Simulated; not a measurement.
# Decaying states in the gap of Cs2S, part 2 of 3

Aim: the decay constants that govern tunnelling through Cs2S.

PBE DFT, plane waves, PAW files (the session's first sound run).

So far, gap on path (eV): step 2 (band edges) 2.07.

## (5) Band edges at another level

Against step 2, at the same geometry, the functional changes.

Total energies of two functionals don't compare.

This step: PBEsol DFT, plane waves, PAW files.

The edges again with PBEsol, at the same atoms.

The input, input.yaml:

```yaml
crystal:
  lattice:
    - [5.8471843766, 0.0, 0.0]
    - [-2.9235921883, 5.0638102107, 0.0]
    - [0.0, 0.0, 8.223496]
  atoms:
    - { symbol: Cs, position: [0.0, 0.0, 0.5] }
    - { symbol: Cs, position: [0.0, 0.0, 0.0] }
    - { symbol: Cs, position: [0.6666666667, 0.3333333333, 0.25] }
    - { symbol: Cs, position: [0.3333333333, 0.6666666667, 0.75] }
    - { symbol: S, position: [0.3333333333, 0.6666666667, 0.25] }
    - { symbol: S, position: [0.6666666667, 0.3333333333, 0.75] }
kpoints:
  mp_grid: { grid: [5, 5, 3] }
  band_path: { path: [VBM, CBM], npoints: 30 }
scf:
  occupations: { method: fixed }
hamiltonian:
  xc: pbesol
output:
  eigenvalues: true
```

Command:

```
$ dft run input.yaml --threads 2 --pin off --max-ram 4096MiB --backend cpu --events-out ev --progress --plain --runs-dir out
```

Numbers of over 12 decimals in the logs are rounded to 6 here.

The program printed:

```text
[...]
Crystal: 6 atoms, lattice volume = 243.490 Å³
Basis set: ecut = 420 eV, 4755 PW (Γ)
Bands: 30, of which v1, the nominal top of the filled ones, is band 24 counted from 1 (23 counted from 0)
Symmetry: 24 space group operations
[...]
k-points: 10 of 75
[...]
SCF iter   1: F=—  HF=-24118.874770 eV  |F-HF|=—  |Δ(HF+E_count)|=         —  Δρ=3.36e-3  dr2=7.24e-2  ethr=1.77e-3  ⟨swp⟩=6.8  Hψ=1303  notcnv=0  defer=33
[...]
SCF iter   6: F=-24118.857434 eV  HF=-24118.857434 eV  |F-HF|=1.12e-8  |Δ(HF+E_count)|=   5.28e-7  Δρ=2.32e-6  dr2=8.09e-9  ethr=2.08e-10  ⟨swp⟩=12.9  Hψ=1499  notcnv=0
SCF 1 converged in 6 iterations: F = -24118.857434 eV  dr2 = 8.09e-9
[...]
NSCF: frozen V_eff on 28 k-points
[...]
SCF converged after 6 iterations
Free energy (F): -24118.857434 eV
[...]
Internal energy: -24118.857434 eV  (E = F + TS)
E sigma→0 (E₀):  -24118.857434 eV
Fermi energy:    4.879433 eV
[...]
--- Band table (eV; the first three rows and the last of 10) ---
  k-point 0: bands = [... 20 lower, 4.3973, 4.5405, 4.5405, 4.8471, 6.9098, 7.3578, 7.8532, 7.8532, ... 2 higher]
  k-point 1: bands = [... 20 lower, 4.3318, 4.4237, 4.4237, 4.5006, 7.6436, 8.2366, 8.2366, 8.2601, ... 2 higher]
  k-point 2: bands = [... 20 lower, 4.3444, 4.4349, 4.6260, 4.7187, 7.4763, 7.6448, 8.1328, 8.3623, ... 2 higher]
  k-point 9: bands = [... 20 lower, 4.3852, 4.4311, 4.7568, 4.8341, 8.0565, 8.4232, 8.9149, 8.9361, ... 2 higher]
```

It took 35 s on 2 threads of Arm Neoverse N1, shared host; peak memory 0.46 GiB.

This step gave:

```yaml
free_energy: -24118.8574 eV
fermi_energy: 4.879 eV
gap_on_the_k_mesh: 2.030 eV
gap_on_path: 1.943 eV, by band count; negative where bands overlap
direct_gap_on_path: 2.063 eV
```

Electronic bands along the path, in eV, zero at the Fermi level (highest filled level under fixed occupations); # counts the bands kept:

```tsv
point	#9	#10	#11	#12	#13	#14	#15	#16
VBM	-0.32	-0.32	-0.19	0.09	2.53	2.98	3.62	3.62
halfway	-0.40	-0.40	-0.24	-0.24	2.74	3.16	3.36	3.38
CBM	-0.48	-0.34	-0.34	-0.03	2.03	2.48	2.97	2.97
```

The searched edges give 1.94 eV, under the 2.03 eV of the mesh, which misses an edge.

For the gap on path, step 2 gave 2.07 eV; this run, with PBEsol, gives 1.94 eV.

## (6) Complex bands at another level

This step: PBEsol DFT, plane waves, PAW files; complex bands by layer matching along the plane's normal.

The complex bands at that level, over its own gap, at (0, 0) and (0.3333, -0.3333).

The input, input.yaml:

```yaml
crystal:
  lattice:
    - [5.8471843766, 0.0, 0.0]
    - [2.9235921883, 5.0638102107, 0.0]
    - [0.0, 0.0, 8.223496]
  atoms:
    - { symbol: Cs, position: [0.0, 0.0, 0.5] }
    - { symbol: Cs, position: [0.0, 0.0, 0.0] }
    - { symbol: Cs, position: [0.3333333333, 0.3333333333, 0.25] }
    - { symbol: Cs, position: [0.6666666667, 0.6666666667, 0.75] }
    - { symbol: S, position: [0.6666666667, 0.6666666667, 0.25] }
    - { symbol: S, position: [0.3333333333, 0.3333333333, 0.75] }
kpoints:
  mp_grid: { grid: [5, 5, 3] }
scf:
  occupations: { method: fixed }
hamiltonian:
  xc: pbesol
output:
  eigenvalues: true
  transmission:
    leads: [[0, 0]]
    kpoints: [[0.0, 0.0], [0.3333, -0.3333]]
    e_range: [-1.0, 2.94]
    de: 0.08
```

The program printed:

```text
[...]
Crystal: 6 atoms, lattice volume = 243.490 Å³
Basis set: ecut = 420 eV, 4755 PW (Γ)
Bands: 30, of which v1, the nominal top of the filled ones, is band 24 counted from 1 (23 counted from 0)
Symmetry: 24 space group operations
[...]
k-points: 10 of 75
[...]
SCF iter   1: F=—  HF=-24118.874651 eV  |F-HF|=—  |Δ(HF+E_count)|=         —  Δρ=3.36e-3  dr2=7.23e-2  ethr=1.77e-3  ⟨swp⟩=6.8  Hψ=1293  notcnv=0  defer=33
[...]
SCF iter   6: F=-24118.857434 eV  HF=-24118.857434 eV  |F-HF|=1.04e-8  |Δ(HF+E_count)|=   4.71e-7  Δρ=2.25e-6  dr2=7.80e-9  ethr=2.08e-10  ⟨swp⟩=12.7  Hψ=1504  notcnv=0
SCF 1 converged in 6 iterations: F = -24118.857434 eV  dr2 = 7.80e-9
[...]
transmission: 11 of 22 steps passed
transmission: 22 of 22 steps passed
SCF converged after 6 iterations
Free energy (F): -24118.857434 eV
[...]
Internal energy: -24118.857434 eV  (E = F + TS)
E sigma→0 (E₀):  -24118.857434 eV
Fermi energy:    4.879432 eV
[...]
--- Band table (eV; the first three rows and the last of 10) ---
  k-point 0: bands = [... 20 lower, 4.3973, 4.5405, 4.5405, 4.8471, 6.9098, 7.3578, 7.8532, 7.8532, ... 2 higher]
  k-point 1: bands = [... 20 lower, 4.3318, 4.4237, 4.4237, 4.5006, 7.6436, 8.2366, 8.2366, 8.2601, ... 2 higher]
  k-point 2: bands = [... 20 lower, 4.3444, 4.4349, 4.6260, 4.7187, 7.4763, 7.6448, 8.1328, 8.3623, ... 2 higher]
  k-point 9: bands = [... 20 lower, 4.3852, 4.4311, 4.7568, 4.8341, 8.0565, 8.4232, 8.9149, 8.9361, ... 2 higher]
--- Transmission ---
  basis      : 253 plane waves across, 11 finite elements along
  points     : 2, as listed
[...]
crystal 0  : Cs4S2, at the sites [0, 0], period 8.2235 Å: whole cells are its period
[...]
channels       : 0.000000e0 a spin
[...]
slowest decay  : 0.1975 /Å at (0.0000, 0.0000)
```

It took 2 min on 2 threads; peak memory 1 GiB; 3.2 min of CPU time.

Numbers from this step:

```
level to which the leads are filled                       : 1.015 eV from the Fermi level
decay constant at the filling level, zone centre          : 0.1975 Å⁻¹
decay constant at the filling level, slowest listed point : 0.1975 Å⁻¹
```

K parallel (0, 0); values up to 1.5 1/Å, a degenerate pair printed once or twice; energies at which all values exceed this have no row. The Im kz of the slowest decaying states by energy, zero at the highest filled level on the SCF mesh:

```tsv
energy (eV)	decay 1 (Å⁻¹)	decay 2 (Å⁻¹)	decay 3 (Å⁻¹)	decay 4 (Å⁻¹)
-1.00	0.314	0.333	0.462	0.908
-0.84	0.187	0.266	0.454	0.893
-0.60	0.128	0.440	0.870	1.43
-0.44	0.139	0.430	0.856	1.41
-0.20	0.243	0.285	0.413	0.837
-0.04	0.324	0.331	0.402	0.826
0.20	0.141	0.362	0.383	0.400
0.36	0.168	0.370	0.379	0.425
0.60	0.190	0.348	0.397	0.444
0.76	0.196	0.333	0.406	0.449
0.92	0.198	0.316	0.413	0.448
1.16	0.193	0.288	0.421	0.440
1.32	0.185	0.268	0.424	0.431
1.56	0.163	0.235	0.411	0.427
1.72	0.139	0.212	0.394	0.428
1.96	0.0705	0.174	0.363	0.428
2.12	0.145	0.339	0.426	0.690
2.36	0.0843	0.294	0.423	0.670
2.52	0.256	0.420	0.655	1.07
2.76	0.179	0.414	0.630	1.04
2.92	0.0913	0.410	0.612	1.02
```

K parallel (0.3333, -0.3333); values up to 1.5 1/Å, a degenerate pair printed once or twice; energies at which all values exceed this have no row. Table of Im kz of the slowest decaying states by energy, zero at the highest filled level on the SCF mesh:

```tsv
energy (eV)	decay 1 (Å⁻¹)	decay 2 (Å⁻¹)	decay 3 (Å⁻¹)	decay 4 (Å⁻¹)
-1.00	0.330	0.441	0.581	0.582
-0.84	0.284	0.423	0.513	0.513
-0.60	0.157	0.158	0.385	0.721
-0.44	0.340	0.474	0.683	0.887
-0.20	0.0833	0.166	0.166	0.580
-0.04	0.230	0.230	0.602	0.623
0.20	0.248	0.278	0.278	0.601
0.36	0.297	0.297	0.337	0.499
0.60	0.316	0.316	0.390	0.442
0.76	0.324	0.324	0.404	0.416
0.92	0.329	0.393	0.410	0.710
1.16	0.332	0.332	0.360	0.408
1.32	0.332	0.338	0.401	0.688
1.56	0.303	0.329	0.385	0.672
1.72	0.277	0.324	0.370	0.661
1.96	0.234	0.316	0.316	0.341
2.12	0.199	0.308	0.308	0.318
2.36	0.129	0.276	0.293	0.293
2.52	0.0291	0.241	0.281	0.281
2.76	0.169	0.258	0.258	0.562
2.92	0.0867	0.239	0.239	0.543
```

At the listed wavevectors the last open channel is at +0.04 eV and the next at +2.04 eV on the grid. At +1.00 eV, the grid energy nearest the filling level (the middle of the gap on the SCF mesh), the slowest state at the listed wavevectors decays with κ = 0.198 Å⁻¹, its amplitude falling by e over 5.1 Å; the first such run, plane (001), gave 0.208 Å⁻¹ over as many of its listed wavevectors.

## (7) The same cell, other settings

This step: PBE DFT, plane waves, PAW files; complex bands by layer matching along the plane's normal; changed: magnetization = {"spin_polarized": true}, scf.n_extra_bands = 4, hamiltonian.xc = "revpbe".

This run repeats an earlier one, its twin (the complex run, plane (001)), with three settings changed (hamiltonian.xc, scf.n_extra_bands, magnetization.spin_polarized; files written aside). It is meant to test how much rests on the functional, whether the numerical route changes the result or only the time and whether spin polarisation matters. Where the input is shown as a difference, that is against the step before, not the twin.

Edit input.yaml of step 6 so:

```diff
@@ -16,4 +16,5 @@
   occupations: { method: fixed }
+  n_extra_bands: 4
 hamiltonian:
-  xc: pbesol
+  xc: revpbe
 output:
@@ -22,4 +23,6 @@
     leads: [[0, 0]]
-    kpoints: [[0.0, 0.0], [0.3333, -0.3333]]
-    e_range: [-1.0, 2.94]
+    kpoints: [[0.0, 0.0], [0.3333, -0.3333], [0.5, 0.0]]
+    e_range: [-1.0, 3.07]
     de: 0.08
+magnetization:
+  spin_polarized: true
```

The program printed:

```text
[...]
Crystal: 6 atoms, lattice volume = 243.490 Å³
Basis set: ecut = 420 eV, 4755 PW (Γ)
Bands: 28, of which v1, the nominal top of the filled ones, is band 24 counted from 1 (23 counted from 0)
Symmetry: 24 space group operations
[...]
k-points: 10 of 75
[...]
iter 1 solved again at ethr=1.22e-3 eV; its pass at ethr=3.10e-3 eV (dr2=5.88e-1 eV) is discarded
SCF iter   1: F=—  HF=-24524.871825 eV  |F-HF|=—  |Δ(HF+E_count)|=         —  Δρ=7.51e-3 (↑7.51e-3 ↓7.51e-3)  dr2=5.91e-1  dr2_m=0.00e0  M=0.000 μB ∫|m|=0.000 μB  β_m=0.30  ethr=1.22e-3  ⟨swp⟩=1.1  Hψ=1459  notcnv=0  defer=7
[...]
spin=Collinear: Resta preconditioning applied to the charge; magnetization (m = ρ↑ − ρ↓) channel mixes plain (no charge-response kernel on spin).
SCF iter   2: F=—  HF=-24524.868722 eV  |F-HF|=—  |Δ(HF+E_count)|=   3.10e-3  Δρ=5.22e-3 (↑5.22e-3 ↓5.22e-3)  dr2=3.09e-1  dr2_m=0.00e0  M=0.000 μB ∫|m|=0.000 μB  β_m=0.65  ethr=1.22e-3  ⟨swp⟩=1.0  Hψ=280  notcnv=0  defer=1
[...]
SCF iter   8: F=-24524.955861 eV  HF=-24524.955861 eV  |F-HF|=6.18e-9  |Δ(HF+E_count)|=   1.38e-7  Δρ=4.94e-7 (↑4.94e-7 ↓4.94e-7)  dr2=4.25e-9  dr2_m=0.00e0  M=0.000 μB ∫|m|=0.000 μB  ethr=2.08e-10  ⟨swp⟩=9.1  Hψ=1215  notcnv=0
SCF 1 converged in 8 iterations: F = -24524.955861 eV  dr2 = 4.25e-9
[...]
transmission: 11 of 66 steps passed
transmission: 22 of 66 steps passed
[...]
transmission: 66 of 66 steps passed
SCF converged after 8 iterations
Magnetization: 0.0000 μB (24.0000 up, 24.0000 down)
Absolute magnetization: 0.0000 μB (∫|ρ↑−ρ↓|)
[...]
Per-site moments (μB) at R_I (Å): [(0.0, 1.630452), (0.0, 1.630452), (0.0, 1.392548), (0.0, 1.392548), (0.0, 1.392548), (0.0, 1.392548)]
Free energy (F): -24524.955861 eV
[...]
Internal energy: -24524.955861 eV  (E = F + TS)
E sigma→0 (E₀):  -24524.955861 eV
Fermi energy:    5.136416 eV
[...]
--- Band table (eV; the first three rows and the last of 20) ---
  k-point 0 ↑: bands = [... 20 lower, 4.6882, 4.8079, 4.8079, 5.1059, 7.4600, 7.8168, 8.2823, 8.2823]
  k-point 1 ↑: bands = [... 20 lower, 4.6316, 4.6982, 4.6982, 4.7957, 8.1582, 8.6553, 8.6553, 8.6995]
  k-point 2 ↑: bands = [... 20 lower, 4.6341, 4.7240, 4.8908, 4.9868, 7.9103, 8.1779, 8.5580, 8.7706]
  k-point 9 ↓: bands = [... 20 lower, 4.6722, 4.7153, 5.0240, 5.0949, 8.4962, 8.8805, 9.3377, 9.3472]
--- Transmission ---
  basis      : 253 plane waves across, 11 finite elements along
  points     : 3, as listed
[...]
crystal 0  : Cs4S2, at the sites [0, 0], period 8.2235 Å: whole cells are its period
[...]
channels       : 0.000000e0 up, 0.000000e0 down
[...]
slowest decay  : 0.2201 /Å at (0.0000, 0.0000)
```

Elapsed: 5.4 min, on 2 threads; peak memory 1 GiB; 9.8 min of CPU time.

Numbers from this step:

| Property | Result |
| --- | --- |
| free energy | -24524.9559 eV |
| Fermi energy | 5.136 eV |
| gap on the k-mesh | 2.324 eV |
| level to which the leads are filled | 1.162 eV from the Fermi level |
| decay constant at the filling level, slowest listed point | 0.2201 Å⁻¹ |

Spin up, k parallel (0, 0); values up to 1.5 1/Å, a degenerate pair printed once or twice; energies at which all values exceed this have no row. The Im kz of the slowest decaying states by energy, zero at the highest filled level on the SCF mesh:

```tsv
energy (eV)	decay 1 (Å⁻¹)	decay 2 (Å⁻¹)	decay 3 (Å⁻¹)	decay 4 (Å⁻¹)
-1.00	0.333	0.364	0.480	0.922
-0.84	0.237	0.289	0.472	0.907
-0.60	0.176	0.458	0.885	1.45
-0.36	0.197	0.444	0.864	1.42
-0.20	0.243	0.282	0.433	0.852
-0.04	0.326	0.337	0.423	0.840
0.20	0.152	0.366	0.405	0.411
0.44	0.193	0.386	0.392	0.447
0.60	0.207	0.372	0.404	0.460
0.76	0.216	0.357	0.414	0.466
1.00	0.221	0.333	0.424	0.466
1.24	0.218	0.307	0.431	0.457
1.40	0.213	0.287	0.434	0.448
1.56	0.204	0.266	0.436	0.436
1.80	0.182	0.231	0.413	0.437
2.04	0.144	0.193	0.383	0.437
2.20	0.0983	0.167	0.360	0.435
2.36	0.137	0.333	0.433	0.685
2.60	0.0700	0.283	0.429	0.663
2.84	0.216	0.423	0.638	1.05
3.00	0.151	0.418	0.621	1.03
```

Spin up, k parallel (0.3333, -0.3333); values up to 1.5 1/Å, a degenerate pair printed once or twice; energies at which all values exceed this have no row. The Im kz of the slowest decaying states by energy, zero at the highest filled level on the SCF mesh:

```tsv
energy (eV)	decay 1 (Å⁻¹)	decay 2 (Å⁻¹)	decay 3 (Å⁻¹)	decay 4 (Å⁻¹)
-1.00	0.346	0.459	0.606	0.606
-0.84	0.302	0.442	0.544	0.544
-0.68	0.240	0.420	0.424	0.425
-0.52	0.126	0.361	0.387	0.717
-0.36	0.329	0.518	0.677	0.890
-0.20	0.155	0.161	0.161	0.585
-0.04	0.233	0.233	0.615	0.630
0.12	0.162	0.272	0.272	0.613
0.28	0.297	0.321	0.551	0.681
0.44	0.314	0.314	0.381	0.493
0.60	0.326	0.326	0.412	0.460
0.76	0.335	0.335	0.427	0.435
0.92	0.340	0.413	0.434	0.724
1.08	0.344	0.392	0.436	0.716
1.24	0.345	0.372	0.432	0.707
1.40	0.345	0.351	0.425	0.698
1.56	0.329	0.343	0.343	0.415
1.72	0.306	0.340	0.402	0.676
1.88	0.281	0.336	0.336	0.386
2.04	0.254	0.330	0.330	0.368
2.20	0.223	0.322	0.347	0.637
2.36	0.186	0.314	0.322	0.622
2.52	0.139	0.293	0.303	0.607
2.68	0.0599	0.259	0.291	0.291
2.84	0.217	0.276	0.276	0.572
3.00	0.163	0.259	0.259	0.553
```

Spin up, k parallel (0.5, 0); values up to 1.5 1/Å, a degenerate pair printed once or twice; energies at which all values exceed this have no row. The Im kz of the slowest decaying states by energy, zero at the highest filled level on the SCF mesh:

```tsv
energy (eV)	decay 1 (Å⁻¹)	decay 2 (Å⁻¹)	decay 3 (Å⁻¹)	decay 4 (Å⁻¹)
-1.0000	0.328	0.357	0.637	0.682
-0.7600	0.195	0.241	0.570	0.644
-0.5200	0.168	0.461	0.603	0.785
-0.2800	0.107	0.165	0.563	0.744
-0.0400	0.196	0.284	0.326	0.529
0.2800	0.273	0.369	0.430	0.491
0.5200	0.299	0.371	0.466	0.480
0.7600	0.314	0.376	0.442	0.502
1.0000	0.319	0.379	0.420	0.512
1.2400	0.318	0.379	0.399	0.512
1.4800	0.308	0.377	0.381	0.506
1.7200	0.289	0.365	0.372	0.495
1.9600	0.260	0.351	0.366	0.479
2.2800	0.207	0.332	0.355	0.451
2.5200	0.148	0.315	0.344	0.423
2.7600	0.296	0.334	0.388	0.442
3.0000	0.272	0.333	0.400	0.469
```

Spin dn, k parallel (0, 0); values up to 1.5 1/Å, a degenerate pair printed once or twice; energies at which all values exceed this have no row. The Im kz of the slowest decaying states by energy, zero at the highest filled level on the SCF mesh:

```tsv
energy (eV)	decay 1 (Å⁻¹)	decay 2 (Å⁻¹)	decay 3 (Å⁻¹)	decay 4 (Å⁻¹)
-1.00	0.333	0.364	0.480	0.922
-0.84	0.237	0.289	0.472	0.907
-0.60	0.176	0.458	0.885	1.45
-0.36	0.197	0.444	0.864	1.42
-0.20	0.243	0.282	0.433	0.852
-0.04	0.326	0.337	0.423	0.840
0.20	0.152	0.366	0.405	0.411
0.44	0.193	0.386	0.392	0.447
0.60	0.207	0.372	0.404	0.460
0.76	0.216	0.357	0.414	0.466
1.00	0.221	0.333	0.424	0.466
1.24	0.218	0.307	0.431	0.457
1.40	0.213	0.287	0.434	0.448
1.56	0.204	0.266	0.436	0.436
1.80	0.182	0.231	0.413	0.437
2.04	0.144	0.193	0.383	0.437
2.20	0.0983	0.167	0.360	0.435
2.36	0.137	0.333	0.433	0.685
2.60	0.0700	0.283	0.429	0.663
2.84	0.216	0.423	0.638	1.05
3.00	0.151	0.418	0.621	1.03
```

Spin dn, k parallel (0.3333, -0.3333); values up to 1.5 1/Å, a degenerate pair printed once or twice; energies at which all values exceed this have no row. The Im kz of the slowest decaying states by energy, zero at the highest filled level on the SCF mesh:

```tsv
energy (eV)	decay 1 (Å⁻¹)	decay 2 (Å⁻¹)	decay 3 (Å⁻¹)	decay 4 (Å⁻¹)
-1.0000	0.346	0.459	0.606	0.606
-0.7600	0.274	0.432	0.498	0.498
-0.5200	0.126	0.361	0.387	0.717
-0.2800	0.0765	0.0766	0.273	0.556
-0.0400	0.233	0.233	0.615	0.630
0.2800	0.297	0.321	0.551	0.681
0.5200	0.320	0.399	0.475	0.738
0.7600	0.335	0.335	0.427	0.435
1.0000	0.342	0.342	0.403	0.436
1.2400	0.345	0.372	0.432	0.707
1.4800	0.340	0.344	0.344	0.420
1.7200	0.306	0.340	0.402	0.676
1.9600	0.268	0.333	0.333	0.378
2.2800	0.205	0.318	0.335	0.630
2.5200	0.139	0.293	0.303	0.607
2.7600	0.239	0.284	0.284	0.581
3.0000	0.163	0.259	0.259	0.553
```

[end of part 2 of 3]

[Logs are printed without paths, hosts, clocks, repeated set-up lines and the standing remarks that a program may print on its own settings, such as how far it seeks lower states.]

[Hosts, paths, dates, database ids (printed as entryN), source tags and the programs' standing remarks are cut or masked in the printed files.]
